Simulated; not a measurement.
# The substitutional impurity Br_O in CaO (Fm-3m) at charge 0

How does the lattice of CaO (Fm-3m) respond to Br_O at charge 0, and which states lie at the filling edge? The model is a cell of 54 host atoms with 1 O taken out and 1 Br put in.

Program: an electronic-structure code. Level of theory: plane-wave PAW DFT, r2SCAN; relaxation and single points of a defect supercell. Results are calculated unless marked as measured.

## (1) The starting structure

The cell holds 54 atoms: 27 Ca, 26 O and 1 Br. Cell: a = 10.173 Å, b = 10.173 Å, c = 10.173 Å, α = 60.0°, β = 60.0°, γ = 60.0°. It derives from CaO (space group Fm-3m). Nearest the centre at fractional (0.500, 0.500, 0.500): Br28 at 0.00 Å, Ca51 at 2.40 Å, Ca47 at 2.40 Å, Ca35 at 2.40 Å, Ca45 at 2.40 Å, Ca29 at 2.40 Å, Ca33 at 2.40 Å, O22 at 3.39 Å.

The host's dielectric constants go in as inputs: 3.85 for the electrons alone, 16.67 with the ions, computed on the host (DFPT, PBEsol, on the r2SCAN cell), and a cell off the functional's own equilibrium shifts the ionic part.

The cell's shortest repeat is 10.2 Å.

Spin is on, and the cell's moment is fixed at 1 μB.

## (2) Relaxing the atoms, r2SCAN

Random displacements of about 0.05 Å break the site symmetry at the start, so that the relaxation can reach a distorted minimum if there is one. Forces are taken at one point at (¼, ¼, ¼). The electron count is odd, so at least one spin is unpaired; this run locks the moment at 1 μB.

Input file q0_M1.relax/input.yaml:

```yaml
crystal:
  lattice:
    - [0.0, 7.19307716, 7.19307716]
    - [7.19307716, 0.0, 7.19307716]
    - [7.19307716, 7.19307716, 0.0]
  atoms:
    - { symbol: Ca, position: [0.0, 0.0, 0.0] }
    - { symbol: O, position: [0.16666667, 0.16666667, 0.16666667] }
    - { symbol: Ca, position: [0.0, 0.0, 0.33333333] }
    - { symbol: O, position: [0.16666667, 0.16666667, 0.5] }
    - { symbol: Ca, position: [0.0, 0.0, 0.66666667] }
    - { symbol: O, position: [0.16666667, 0.16666667, 0.83333333] }
    - { symbol: Ca, position: [0.0, 0.33333333, 0.0] }
    - { symbol: O, position: [0.16666667, 0.5, 0.16666667] }
    - { symbol: Ca, position: [0.0, 0.33333333, 0.33333333] }
    - { symbol: O, position: [0.16666667, 0.5, 0.5] }
    - { symbol: Ca, position: [0.0, 0.33333333, 0.66666667] }
    - { symbol: O, position: [0.16666667, 0.5, 0.83333333] }
    - { symbol: Ca, position: [0.0, 0.66666667, 0.0] }
    - { symbol: O, position: [0.16666667, 0.83333333, 0.16666667] }
    - { symbol: Ca, position: [0.0, 0.66666667, 0.33333333] }
    - { symbol: O, position: [0.16666667, 0.83333333, 0.5] }
    - { symbol: Ca, position: [0.0, 0.66666667, 0.66666667] }
    - { symbol: O, position: [0.16666667, 0.83333333, 0.83333333] }
    - { symbol: Ca, position: [0.33333333, 0.0, 0.0] }
    - { symbol: O, position: [0.5, 0.16666667, 0.16666667] }
    - { symbol: Ca, position: [0.33333333, 0.0, 0.33333333] }
    - { symbol: O, position: [0.5, 0.16666667, 0.5] }
    - { symbol: Ca, position: [0.33333333, 0.0, 0.66666667] }
    - { symbol: O, position: [0.5, 0.16666667, 0.83333333] }
    - { symbol: Ca, position: [0.33333333, 0.33333333, 0.0] }
    - { symbol: O, position: [0.5, 0.5, 0.16666667] }
    - { symbol: Ca, position: [0.33333333, 0.33333333, 0.33333333] }
    - { symbol: Br, position: [0.5, 0.5, 0.5] }
    - { symbol: Ca, position: [0.33333333, 0.33333333, 0.66666667] }
    - { symbol: O, position: [0.5, 0.5, 0.83333333] }
    - { symbol: Ca, position: [0.33333333, 0.66666667, 0.0] }
    - { symbol: O, position: [0.5, 0.83333333, 0.16666667] }
    - { symbol: Ca, position: [0.33333333, 0.66666667, 0.33333333] }
    - { symbol: O, position: [0.5, 0.83333333, 0.5] }
    - { symbol: Ca, position: [0.33333333, 0.66666667, 0.66666667] }
    - { symbol: O, position: [0.5, 0.83333333, 0.83333333] }
    - { symbol: Ca, position: [0.66666667, 0.0, 0.0] }
    - { symbol: O, position: [0.83333333, 0.16666667, 0.16666667] }
    - { symbol: Ca, position: [0.66666667, 0.0, 0.33333333] }
    - { symbol: O, position: [0.83333333, 0.16666667, 0.5] }
    - { symbol: Ca, position: [0.66666667, 0.0, 0.66666667] }
    - { symbol: O, position: [0.83333333, 0.16666667, 0.83333333] }
    - { symbol: Ca, position: [0.66666667, 0.33333333, 0.0] }
    - { symbol: O, position: [0.83333333, 0.5, 0.16666667] }
    - { symbol: Ca, position: [0.66666667, 0.33333333, 0.33333333] }
    - { symbol: O, position: [0.83333333, 0.5, 0.5] }
    - { symbol: Ca, position: [0.66666667, 0.33333333, 0.66666667] }
    - { symbol: O, position: [0.83333333, 0.5, 0.83333333] }
    - { symbol: Ca, position: [0.66666667, 0.66666667, 0.0] }
    - { symbol: O, position: [0.83333333, 0.83333333, 0.16666667] }
    - { symbol: Ca, position: [0.66666667, 0.66666667, 0.33333333] }
    - { symbol: O, position: [0.83333333, 0.83333333, 0.5] }
    - { symbol: Ca, position: [0.66666667, 0.66666667, 0.66666667] }
    - { symbol: O, position: [0.83333333, 0.83333333, 0.83333333] }
  host:
    repeats: [3, 3, 3]
    atoms:
      - { symbol: Ca, position: [0.0, 0.0, 0.0] }
      - { symbol: O, position: [0.5, 0.5, 0.5] }
basis:
  ecutwfc: 500
  xc_grid: 2
hamiltonian:
  xc: r2scan
  pseudopotentials: { kind: paw, paw: { folder: soft_1 } }
kpoints:
  mp_grid: { grid: [1, 1, 1], shift: [0.25, 0.25, 0.25] }
magnetization:
  spin_polarized: true
  initial_magnetization: 1
  spin_locking: { lock_magnetization: hard }
scf:
  occupations: { method: fixed }
  max_iter: 80
output:
  forces: true
  charged_corrections:
    epsilon: 3.85
    static_epsilon: 16.67
    defect_position: [0.5, 0.5, 0.5]
relax:
  f_tol: 0.02
  max_steps: 80
  random_displacement: { amplitude: 0.05, seed: 914 }
checkpoint:
  write: "../q0_M1.relax.run"
  compress: false
  write_wavefunctions: true
  write_every: 100000
```

The run is started by

```sh
$ dft run input.yaml --threads 4 --pin off --max-ram 7536MiB --backend cpu --events-out ev --progress --plain --runs-dir out
```

Numbers of over 12 decimals in the logs are rounded to 6 here.

Log:

```text
[... repeated set-up lines and file paths are left out, and long positions are rounded to six places ...]
Warning: This run holds its total moment fixed (magnetization.spin_locking.lock_magnetization: hard) and mixes its density by anderson or broyden (scf.mixing.algorithm, typed or taken by auto). [...]
Engine: dft, aarch64-unknown-linux-gnu
Pseudopotentials: kind: paw
Pseudopotential: Ca, paw, valence charge 10, recommended cutoff 500 eV (meta_gga), soft_1/Ca.paw
Pseudopotential: O, paw, valence charge 6, recommended cutoff 500 eV (meta_gga), soft_1/O.paw
Pseudopotential: Br, paw, valence charge 7, recommended cutoff 500 eV (meta_gga), soft_1/Br.paw
Functional definition: r2SCAN
  parameter k0 = 0.174
  parameter k1 = 0.065
  parameter a1 = 4.9479
  exchange = r2scan_x(k0 = k0, k1 = k1, a1 = a1)
  correlation = r2scan_c
Crystal: 54 atoms, lattice volume = 744.345 Å³
Basis set: ecut = 500 eV, 18883 PW (Γ), exchange–correlation on 150×150×150 points (8 copies of the dense FFT grid, shifted against one another)
Bands: 271, of which v1, the nominal top of the filled ones, is band 217 counted from 1 (216 counted from 0)
Symmetry: 1 space group operations
k-points: 1
Non-local potential: Ca, projectors of the file, l = 0: 3, l = 1: 2, l = 2: 2
Non-local potential: O, projectors of the file, l = 0: 2, l = 1: 2, l = 2: 1
Non-local potential: Br, projectors of the file, l = 0: 2, l = 1: 2, l = 2: 2
PAW form: soft (Blöchl's): semilocal exchange-correlation on the pseudo side does not see the compensation charge
PAW frozen core: Ca, regenerated for the run's functional (the file was generated under x = pbe(κ = 0.804, μ = 0.219515), c = pbe(β = 0.066725))
PAW frozen core: O, regenerated for the run's functional (the file was generated under x = pbe(κ = 0.804, μ = 0.219515), c = pbe(β = 0.066725))
PAW frozen core: Br, regenerated for the run's functional (the file was generated under x = pbe(κ = 0.804, μ = 0.219515), c = pbe(β = 0.066725))
PAW one-centre angular grid: Ca, 302 points (default); XC on 160 Gauss nodes
PAW one-centre angular grid: O, 302 points (default); XC on 160 Gauss nodes
PAW one-centre angular grid: Br, 302 points (default); XC on 160 Gauss nodes
Initial density: superposition of atomic densities (chi_scale 0.1, normalization cell, long waves kept (reshape's long-wave potential 0.06 eV rms))
Starting moments: Σ|m| = 1 μB on 54 of 54 sites
Initial wavefunctions: pseudopotential atomic-orbital guess
Functional: x = r2scan, c = r2scan; τ floored in thin density (d = 2e-4 eV/Å³)
SCF iter   1: F=—  HF=-66861.707677 eV  |F-HF|=—  |Δ(HF+E_count)|=         —  Δρ=4.42e-2 (↑4.42e-2 ↓4.36e-2)  dr2=5.02e1  dr2_τ=3.21e-1  dr2_m=2.11e-2  M=1.000 μB ∫|m|=1.020 μB  β_m=1.20  ethr=3.10e-3  ⟨swp⟩=7.0  Hψ=2884  notcnv=2  defer=106
preconditioner: auto → Resta (q_TF=auto, 2.493 Å⁻¹)  ε∞=3.1  [insulator: Δε(μ)=0.040 eV  Ē_g=18.281 eV  n_scr=180 (ndim 8)  ℏωp=26.5 eV  f_vac=0.000  ε∞_Penn≈3.1]
spin=Collinear: Resta preconditioning applied to the charge; magnetization (m = ρ↑ − ρ↓) channel mixes plain (no charge-response kernel on spin).
SCF iter   2: F=—  HF=-66856.262023 eV  |F-HF|=—  |Δ(HF+E_count)|=    5.45e0  Δρ=1.91e-2 (↑1.90e-2 ↓1.91e-2)  dr2=1.13e1  dr2_τ=2.11e-1  dr2_m=8.84e-4  M=1.000 μB ∫|m|=1.073 μB  β_m=1.20  ethr=3.10e-3  ⟨swp⟩=4.0  Hψ=1423  notcnv=0  defer=103  κ⁻¹=1.0e0(r=1)
SCF iter   3: F=—  HF=-66855.793993 eV  |F-HF|=—  |Δ(HF+E_count)|=   4.68e-1  Δρ=1.18e-2 (↑1.18e-2 ↓1.18e-2)  dr2=4.68e0  dr2_τ=4.94e-2  dr2_m=3.13e-4  M=1.000 μB ∫|m|=1.066 μB  β_m=1.20  ethr=2.61e-3  ⟨swp⟩=2.0  Hψ=759  notcnv=0  defer=99  κ⁻¹=3.9e-2(r=2)
SCF iter   4: F=—  HF=-66856.872197 eV  |F-HF|=—  |Δ(HF+E_count)|=    1.08e0  Δρ=4.61e-3 (↑4.61e-3 ↓4.60e-3)  dr2=5.26e-1  dr2_τ=8.66e-3  dr2_m=5.70e-4  M=1.000 μB ∫|m|=1.091 μB  β_m=1.20  ethr=1.08e-3  ⟨swp⟩=3.5  Hψ=908  notcnv=0  defer=103  κ⁻¹=7.2e-3(r=3)
SCF iter   5: F=—  HF=-66857.028284 eV  |F-HF|=—  |Δ(HF+E_count)|=   1.56e-1  Δρ=2.85e-3 (↑2.84e-3 ↓2.85e-3)  dr2=1.44e-1  dr2_τ=3.48e-3  dr2_m=6.58e-5  M=1.000 μB ∫|m|=1.082 μB  β_m=1.20  ethr=1.21e-4  ⟨swp⟩=2.5  Hψ=817  notcnv=0  defer=105  κ⁻¹=9.2e-4(r=4)
SCF iter   6: F=—  HF=-66857.065645 eV  |F-HF|=—  |Δ(HF+E_count)|=   3.74e-2  Δρ=5.35e-4 (↑5.35e-4 ↓5.09e-4)  dr2=5.72e-3  dr2_τ=1.51e-4  dr2_m=1.94e-4  M=1.000 μB ∫|m|=1.073 μB  β_m=1.20  ethr=3.32e-5  ⟨swp⟩=3.5  Hψ=837  notcnv=0  defer=105  κ⁻¹=9.2e-5(r=5)
SCF iter   7: F=—  HF=-66857.069191 eV  |F-HF|=—  |Δ(HF+E_count)|=   3.55e-3  Δρ=3.15e-4 (↑3.11e-4 ↓3.15e-4)  dr2=1.91e-3  dr2_τ=6.40e-5  dr2_m=2.44e-5  M=1.000 μB ∫|m|=1.076 μB  β_m=1.20  ethr=1.32e-6  ⟨swp⟩=2.5  Hψ=710  notcnv=0  defer=105  κ⁻¹=3.4e-5(r=6)
SCF iter   8: F=—  HF=-66857.070524 eV  |F-HF|=—  |Δ(HF+E_count)|=   1.33e-3  Δρ=1.83e-4 (↑1.83e-4 ↓1.72e-4)  dr2=6.58e-4  dr2_τ=1.84e-5  dr2_m=7.54e-6  M=1.000 μB ∫|m|=1.078 μB  β_m=1.20  ethr=4.41e-7  ⟨swp⟩=2.5  Hψ=880  notcnv=0  defer=105  κ⁻¹=8.2e-6(r=7)
SCF iter   9: F=—  HF=-66857.070870 eV  |F-HF|=—  |Δ(HF+E_count)|=   3.45e-4  Δρ=1.11e-4 (↑1.11e-4 ↓1.07e-4)  dr2=3.21e-4  dr2_τ=5.65e-6  dr2_m=7.51e-7  M=1.000 μB ∫|m|=1.076 μB  β_m=1.20  ethr=1.52e-7  ⟨swp⟩=2.5  Hψ=814  notcnv=0  defer=105  κ⁻¹=1.4e-6(r=8)
SCF iter  10: F=—  HF=-66857.070957 eV  |F-HF|=—  |Δ(HF+E_count)|=   8.67e-5  Δρ=3.99e-5 (↑3.44e-5 ↓3.99e-5)  dr2=2.21e-5  dr2_τ=8.62e-7  dr2_m=1.19e-6  M=1.000 μB ∫|m|=1.076 μB  β_m=1.20  ethr=7.42e-8  ⟨swp⟩=2.5  Hψ=885  notcnv=0  defer=105  κ⁻¹=1.7e-6(r=8)
SCF iter  11: F=—  HF=-66857.070979 eV  |F-HF|=—  |Δ(HF+E_count)|=   2.29e-5  Δρ=2.18e-5 (↑2.18e-5 ↓1.77e-5)  dr2=8.28e-6  dr2_τ=1.98e-7  dr2_m=5.70e-7  M=1.000 μB ∫|m|=1.076 μB  β_m=1.20  ethr=2.31e-9  ⟨swp⟩=4.5  Hψ=1502  notcnv=0  κ⁻¹=1.2e-6(r=8)
SCF iter  12: F=—  HF=-66857.070984 eV  |F-HF|=—  |Δ(HF+E_count)|=   4.77e-6  Δρ=1.26e-5 (↑1.26e-5 ↓9.17e-6)  dr2=3.07e-6  dr2_τ=4.40e-8  dr2_m=1.34e-7  M=1.000 μB ∫|m|=1.076 μB  β_m=1.20  ethr=1.91e-9  ⟨swp⟩=4.5  Hψ=1502  notcnv=0  κ⁻¹=2.9e-6(r=8)
SCF iter  13: F=-66857.070985 eV  HF=-66857.070985 eV  |F-HF|=7.04e-8  |Δ(HF+E_count)|=   7.62e-7  Δρ=6.72e-6 (↑6.72e-6 ↓5.32e-6)  dr2=1.10e-6  dr2_τ=1.34e-8  dr2_m=2.76e-8  M=1.000 μB ∫|m|=1.076 μB  ethr=7.08e-10  ⟨swp⟩=4.5  Hψ=1353  notcnv=0
SCF 1 converged in 13 iterations: F = -66857.070985 eV  dr2 = 1.10e-6
  greatest PAW one-centre occupation: 0.995 electrons in one spin orbital (limit 2), on the Ca atom at site 28 (counted from 0), in its partial waves of l = 0
[...]
relax step  16: F+E_penalty+E_count = -66860.50827592 eV  Δ(F+E_penalty+E_count) = -1.024e-3 eV  max|allowed force component| = 2.082e-2 eV/Å  Δτ_max = 0.0040 Å  (9 SCF iters, accepted)
relax step  17: F+E_penalty+E_count = -66860.50808502 eV  Δ(F+E_penalty+E_count) = +1.909e-4 eV  max|allowed force component| = 3.762e-2 eV/Å  Δτ_max = 0.0065 Å  (10 SCF iters, rejected (line search))
relax step  18: F+E_penalty+E_count = -66860.50870218 eV  Δ(F+E_penalty+E_count) = -4.263e-4 eV  max|allowed force component| = 8.261e-3 eV/Å  Δτ_max = 0.0032 Å  (10 SCF iters, accepted)
SCF iter   1: F=—  HF=-66860.507086 eV  |F-HF|=—  |Δ(HF+E_count)|=         —  Δρ=6.09e-5 (↑6.09e-5 ↓5.73e-5)  dr2=1.04e-4  dr2_τ=2.11e-4  dr2_m=6.93e-7  M=1.000 μB ∫|m|=1.119 μB  β_m=1.20  ethr=3.40e-7  ⟨swp⟩=4.5  Hψ=964  notcnv=0  defer=105
SCF iter   2: F=—  HF=-66860.507272 eV  |F-HF|=—  |Δ(HF+E_count)|=   1.86e-4  Δρ=3.72e-5 (↑3.72e-5 ↓3.43e-5)  dr2=4.10e-5  dr2_τ=6.38e-7  dr2_m=1.48e-7  M=1.000 μB ∫|m|=1.119 μB  β_m=1.20  ethr=2.39e-8  ⟨swp⟩=2.0  Hψ=1013  notcnv=0  defer=104  κ⁻¹=1.0e0(r=1)
SCF iter   3: F=—  HF=-66860.508729 eV  |F-HF|=—  |Δ(HF+E_count)|=   1.46e-3  Δρ=2.22e-5 (↑2.22e-5 ↓2.13e-5)  dr2=1.49e-5  dr2_τ=1.81e-7  dr2_m=7.34e-9  M=1.000 μB ∫|m|=1.120 μB  β_m=1.20  ethr=9.48e-9  ⟨swp⟩=2.5  Hψ=719  notcnv=0  defer=94  κ⁻¹=3.6e-2(r=2)
SCF iter   4: F=—  HF=-66860.508727 eV  |F-HF|=—  |Δ(HF+E_count)|=   1.41e-6  Δρ=1.05e-5 (↑8.58e-6 ↓1.05e-5)  dr2=2.54e-6  dr2_τ=3.76e-8  dr2_m=1.42e-8  M=1.000 μB ∫|m|=1.120 μB  β_m=1.20  ethr=3.45e-9  ⟨swp⟩=2.0  Hψ=816  notcnv=0  defer=94  κ⁻¹=3.1e-3(r=3)
SCF iter   5: F=—  HF=-66860.508728 eV  |F-HF|=—  |Δ(HF+E_count)|=   3.96e-7  Δρ=3.55e-6 (↑3.55e-6 ↓3.40e-6)  dr2=2.90e-7  dr2_τ=5.94e-9  dr2_m=2.40e-9  M=1.000 μB ∫|m|=1.119 μB  β_m=1.20  ethr=5.87e-10  ⟨swp⟩=2.0  Hψ=607  notcnv=0  defer=94  κ⁻¹=4.1e-4(r=4)
SCF iter   6: F=—  HF=-66860.508728 eV  |F-HF|=—  |Δ(HF+E_count)|=   1.89e-8  Δρ=1.46e-6 (↑1.32e-6 ↓1.46e-6)  dr2=5.06e-8  dr2_τ=8.48e-10  dr2_m=6.18e-10  M=1.000 μB ∫|m|=1.119 μB  β_m=1.20  ethr=2.31e-11  ⟨swp⟩=4.0  Hψ=1420  notcnv=0  κ⁻¹=7.4e-5(r=5)
SCF iter   7: F=-66860.508728 eV  HF=-66860.508728 eV  |F-HF|=2.12e-9  |Δ(HF+E_count)|=   9.36e-9  Δρ=7.95e-7 (↑7.12e-7 ↓7.95e-7)  dr2=1.26e-8  dr2_τ=2.27e-10  dr2_m=3.45e-10  M=1.000 μB ∫|m|=1.119 μB  ethr=1.17e-11  ⟨swp⟩=3.0  Hψ=995  notcnv=0
SCF 19 converged in 7 iterations: F = -66860.508728 eV  dr2 = 1.26e-8
relax step  19: F+E_penalty+E_count = -66860.50872773 eV  Δ(F+E_penalty+E_count) = -2.555e-5 eV  max|allowed force component| = 7.034e-3 eV/Å  Δτ_max = 0.0013 Å  (7 SCF iters, accepted)
NSCF: frozen V_eff on 1 k-points
the band table was solved once a step of the walk had ended and its energy, with any forces and stress, was formed, with the checks that follow a solve (2490 applications of the Hamiltonian). They found nothing against the state; [...]
iter 1 solved again at ethr=2.90e-12 eV; its pass at ethr=3.10e-3 eV (dr2=1.26e-8 eV) is discarded
SCF iter   1: F=—  HF=-66860.508728 eV  |F-HF|=—  |Δ(HF+E_count)|=         —  Δρ=7.98e-7 (↑7.12e-7 ↓7.98e-7)  dr2=1.26e-8  dr2_τ=2.27e-10  dr2_m=3.50e-10  M=1.000 μB ∫|m|=1.119 μB  β_m=1.20  ethr=2.90e-12  ⟨swp⟩=3.0  Hψ=1932  notcnv=0
SCF iter   2: F=-66860.508728 eV  HF=-66860.508728 eV  |F-HF|=1.86e-9  |Δ(HF+E_count)|=   2.53e-9  Δρ=5.44e-7 (↑5.24e-7 ↓5.44e-7)  dr2=7.63e-9  dr2_τ=1.19e-10  dr2_m=5.82e-11  M=1.000 μB ∫|m|=1.119 μB  ethr=2.90e-12  ⟨swp⟩=2.0  Hψ=983  notcnv=0
SCF 20 converged in 2 iterations: F = -66860.508728 eV  dr2 = 7.63e-9
NSCF: frozen V_eff on 1 k-points
the band table was solved once a step of the walk had ended and its energy, with any forces and stress, was formed, with the checks that follow a solve (1739 applications of the Hamiltonian). They found nothing against the state; [...]
SCF converged after 2 iterations
Stability not checked: this state was not tested for a lower state beside it, because the mixer in use, unlike msr1, does not test its closes by its own steps (another_mixer; see scf.mixing.algorithm and scf.lower_state_search)
Magnetization: 1.0000 μB (217.0000 up, 216.0000 down)
Absolute magnetization: 1.1213 μB (∫|ρ↑−ρ↓|, with the PAW one-centre terms)
Spin contamination: 0.0003 ħ² per cell (⟨S²⟩ above its minimum at these occupations)
Per-site moments (μB) at R_I (Å): [(0.010080, 0.967509), (-0.0010013, 0.988054), (0.014203, 0.982912), [... 51 left out ...]
Free energy (F): -66860.508728 eV
Harris-Foulkes:  -66860.508728 eV  (|F-HF|=1.86e-9)
Internal energy: -66860.508728 eV  (E = F + TS)
E sigma→0 (E₀):  -66860.508728 eV
Fermi energy:    12.172797 (↑ 12.172797, ↓ 7.578974) eV
--- Per-component energies (eV) ---
  E_band       = -2932.829559
  E_kinetic    = 11513.328669
  E_local      = -23822.508422  (includes V_loc(G=0)·N_el)
  E_nonlocal   = 3818.283828
  E_hartree    = 7932.018601
  E_xc         = -5525.303795
  E_vxc        = -7722.653075  (∫ρ·V_xc dr)
  E_paw        = -30140.587510  (= ΣΔE_a)
  E_vpaw       = -3054.266855  (= ΣTr[D̂ρ^β])
  E_aug_tail   = 0.006948  (compensation charges beyond the density's cutoff)
  E_vtau       = 470.942158  (kinetic-family band-sum trace: ∫τ·v_τ [+ j·A + Jᵃ·Aᵃ] dr)
  E_ewald      = -30628.800414
  E_core_change = -6.946632  (= ΣΔE_core)
  E_smearing   = -0.000000  (= −TS)
  E_closure    = -0.000000  (closes the sum)
  Σ components = -66860.508728   (vs F -66860.508728, Δ=0.00e0)
--- Forces (eV/Å), atoms counted from 1 ---
  atom   1  Ca    -0.00163931     0.00053096     0.00067167
  atom   2  O      0.00028330     0.00177953    -0.00045434
  [... 9 atoms left out ...]
  atom  12  O     -0.00126838     0.00049571     0.00001148
  [... 15 atoms left out ...]
  atom  28  Br    -0.00030591     0.00095589    -0.00023109
  atom  29  Ca     0.00295857     0.00057861     0.00174740
  atom  30  O     -0.00139504     0.00365925     0.00038879
  [... 1 atom left out ...]
  atom  32  O      0.00049121     0.00225669    -0.00063117
  atom  33  Ca    -0.00451520     0.00107512     0.00335542
  [... 1 atom left out ...]
  atom  35  Ca     0.00386253     0.00450117    -0.00278154
  [... 9 atoms left out ...]
  atom  45  Ca    -0.00238454     0.00068439    -0.00131737
  [... 1 atom left out ...]
  atom  47  Ca    -0.00042305    -0.00112799    -0.00001012
  [... 3 atoms left out ...]
  atom  51  Ca     0.00191611    -0.00288135    -0.00170691
  [... 3 atoms left out ...]
  max |Σ_I F_I| component: 2.40e-2 eV/Å
--- Band table (eV) ---
  k-point 0 ↑: bands = ["-31.3892", "-31.3685", "-31.3648", "-31.3631", [... 263 left out ...] "15.9721", "15.9772", "16.0235", "16.0580"]
  k-point 0 ↓: bands = ["-31.3645", "-31.3434", "-31.3396", "-31.3379", [... 263 left out ...] "16.0094", "16.0166", "16.0788", "16.0846"]
--- Relaxed structure (19 steps of the walk, 15 accepted, 0 SCFs on fresh bases) ---
  F+E_penalty+E_count = -66860.50872773 eV   max|allowed force component| = 7.034e-3 eV/Å
  atoms:
    - { symbol: Ca, position: [0.000151, -0.000163, 0.000109] }
    - { symbol: O, position: [0.166489, 0.166153, 0.166437] }
    [... 9 atoms left out ...]
    - { symbol: O, position: [0.165908, 0.499848, 0.834350] }
    [... 15 atoms left out ...]
    - { symbol: Br, position: [0.500155, 0.499839, 0.500095] }
    - { symbol: Ca, position: [0.317162, 0.315525, 0.684063] }
    - { symbol: O, position: [0.500008, 0.500604, 0.833691] }
    [... 1 atom left out ...]
    - { symbol: O, position: [0.500166, 0.834089, 0.165831] }
    - { symbol: Ca, position: [0.315878, 0.683806, 0.317083] }
    [... 1 atom left out ...]
    - { symbol: Ca, position: [0.316241, 0.684092, 0.683076] }
    [... 9 atoms left out ...]
    - { symbol: Ca, position: [0.684098, 0.316843, 0.315851] }
    [... 1 atom left out ...]
    - { symbol: Ca, position: [0.683176, 0.315875, 0.684381] }
    [... 3 atoms left out ...]
    - { symbol: Ca, position: [0.684457, 0.682841, 0.316136] }
    [... 3 atoms left out ...]
```

The job ended after 12 min (4 threads of Arm Neoverse V1, shared host; peak memory 3.2 GiB; 48 min of CPU time).

The steps of the relaxation:

```tsv
step	energy less that of the first step (eV)	largest force component (eV/Å)
1	0.0000	5.6041
2	-3.0013	1.3245
3	-3.4231	0.1443
4	-3.4327	0.0859
5	-3.4338	0.0474
6	-3.4354	0.0066
7	-3.4354	0.0065
8	-3.4355	0.0043
9	-3.4355	0.0059
10	-3.4352	0.0420
11	-3.4357	0.0127
12	-3.4360	0.0201
13	-3.3216	0.3051
14	-3.4363	0.0231
15	-3.4347	0.0492
16	-3.4373	0.0208
17	-3.4371	0.0376
18	-3.4377	0.0083
19	-3.4377	0.0070
```

Relaxation steps 10, 13, 15, 17 were tried and not accepted.

The atoms that moved most (Å, from the sites as typed, ahead of the random displacement, the mean shift of all atoms taken out):

```tsv
atom	dx	dy	dz	length
Ca33	0.007	-0.244	-0.002	0.245
Ca29	-0.002	0.007	-0.244	0.244
Ca51	-0.007	0.002	0.244	0.244
Ca47	0.002	0.244	-0.007	0.244
Ca35	0.244	-0.007	0.002	0.244
Ca45	-0.244	-0.002	0.007	0.244
O14	-0.005	-0.052	0.006	0.053
O6	0.006	-0.005	-0.052	0.053
```

The largest force component ends at 0.0070 eV/Å, within the tolerance of 0.02 eV/Å. The energy fell by 3.44 eV, counted from the randomly displaced start.

Neighbours of Br28 at the end:

```tsv
atom	distance (Å)
Ca35	2.642
Ca45	2.642
Ca33	2.642
Ca51	2.642
Ca29	2.642
Ca47	2.642
O16	3.396
O44	3.396
O24	3.396
O26	3.397
O22	3.397
O30	3.397
O34	3.397
O10	3.397
O46	3.397
O12	3.400
```

(Continued in part 2 of 2.)

[Logs are printed without paths, hosts, clocks, repeated set-up lines and the standing remarks that a program may print on its own settings, such as how far it seeks lower states.]

[Hosts, paths, dates, database ids (printed as entryN), source tags and the programs' standing remarks are cut or masked in the printed files.]

[A defect's name tells the site on which it was built; relaxed atoms can leave that site.]

[For some hosts the program warned that the k-mesh of the response run may be too coarse for force constants and the static dielectric constant; such warnings are not shown here.]
